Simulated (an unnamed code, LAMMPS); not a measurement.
# Settings and their price: amorphous polyacrylonitrile (as short chains C35N11H39) at 300 K (170 atoms)

Density of this cell: 1.17 g/cm³. The cell holds 170 atoms: 70 C, 22 N and 78 H. Its edges and angles: a = 12.033 Å, b = 12.033 Å, c = 12.033 Å, α = 90.0°, β = 90.0°, γ = 90.0°. 2 polyacrylonitrile chains of 11 units with methyl end groups placed at random, at 1.17 g/cm³; overlaps pushed apart, then 20 ps at 800 K with MMFF94 bonds, angles, torsions, charges and radii (Halgren, J. Comput. Chem. 17, 490 (1996)) in harmonic and 12-6 forms. Snapshot after 30 ps at 300 K and fixed volume.

Geometry: as in the input.

Reference run: Kohn-Sham DFT, PBE+D3(BJ), PAW (set soft_2), plane waves (unnamed code), cutoff 420 eV, Γ point, fixed occupations.

- r.m.s. force component: 0.9666 eV/Å
- pressure: 2.624 GPa
- gap (highest filled to lowest empty level): 5.208 eV
- SCF cycles: 11
- time: 11 s on 8 threads of Intel Xeon Platinum 8488C (Sapphire Rapids), shared host

Variants, in no order:
A. functional RPBE+D3(BJ)
B. functional HSE06+D3(BJ)
C. cutoff 600 eV

Q: Order the variants from the smallest to the largest r.m.s. change of the forces.

C, A, B.

| variant | Δ force, r.m.s. (meV/Å) | share of r.m.s. force (%) |
| --- | --- | --- |
| C. cutoff 600 eV | 5.34 | 0.553 |
| A. functional RPBE+D3(BJ) | 96.6 | 9.99 |
| B. functional HSE06+D3(BJ) | 448 | 46.3 |

[Hosts, paths, dates, database ids (printed as entryN), source tags and the programs' standing remarks are cut or masked in the printed files.]

[The MMFF94 radii named for the starting cell were scaled by 0.96; in molecules described by MMFF94, hydrogen bound to N, O or S took a small fixed 12-6 site in their place.]
